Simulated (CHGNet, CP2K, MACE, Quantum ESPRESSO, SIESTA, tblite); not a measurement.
# Bulk modulus two ways: fluorite-type LuH2, an end member of the LuH2–ScH2 series (96 atoms), QE, PBE

The cell holds 96 atoms (32 Lu and 64 H). Recipe: fluorite-type LuH2, 2 x 2 x 2 conventional cells, 0 of 32 Lu sites given to Sc at random (x = 0.000), lattice by Vegard's rule (a = 5.033 Å); not relaxed, displaced by a Gaussian of 0.02 Å. Then the atoms were relaxed with MACE MP-0b3 medium in the fixed cell.

Calculated with Quantum ESPRESSO 7.5: PBE; plane waves, SSSP efficiency, 45/360 Ry; k-points Γ. The cell is scaled evenly by ±3 % in volume, with fractional positions held.

```
volume (Å³/atom)  energy less the middle row's (meV/atom)  pressure (GPa)
          10.306                                    3.709           2.721
          10.624                                    0.000          -0.058
          10.943                                    1.731          -2.165
```

**Question.** Find the bulk modulus at the middle volume from the pressures and from the energies, and check the printed pressure against the slope of the energy (1 meV/Å³ = 0.16022 GPa).

Worked:

The step is h = 0.3187 Å³. From pressures: B = −V dP/dV = 10.624 × (2.721 − (-2.165)) / (2 × 0.3187) = 81.4 GPa.

From energies: B = V d²E/dV² = 10.624 × (3.709 + (1.731)) / 0.3187² = 568.9 meV/Å³ = 91.1 GPa.

Slope: P = −dE/dV = −(1.731 − (3.709)) / (2 × 0.3187) = 3.10 meV/Å³ = 0.50 GPa, against -0.06 GPa printed.

The modulus from energies lies 12 % over that from pressures.

A central difference over ±3 % overstates P by about B(1 + B′)(0.03)²/6, some 0.06 GPa for B′ = 4, which is small against the gap found. A stress printed at a finite cutoff holds the number of plane waves fixed and tends to come out low, which is the sign found here.

Limits: three points, a static cell at zero temperature, the cell shape held.

Wall times in the study that this comes from, which may hold more runs than are used here (LuH2, 96 atoms), on shared hosts:

| program | run | level | k-mesh | hardware | runs | wall time |
| --- | --- | --- | --- | --- | --- | --- |
| Quantum ESPRESSO's pw.x | SCF | PBE | 1×1×1 | 4 MPI ranks of Arm Neoverse V1 | 3 | 5.7 to 6.2 min each |

[Logs are printed without paths, hosts, clocks, repeated set-up lines and the standing remarks that a program may print on its own settings, such as how far it seeks lower states.]

[Hosts, paths, dates, database ids (printed as entryN), source tags and the programs' standing remarks are cut or masked in the printed files.]
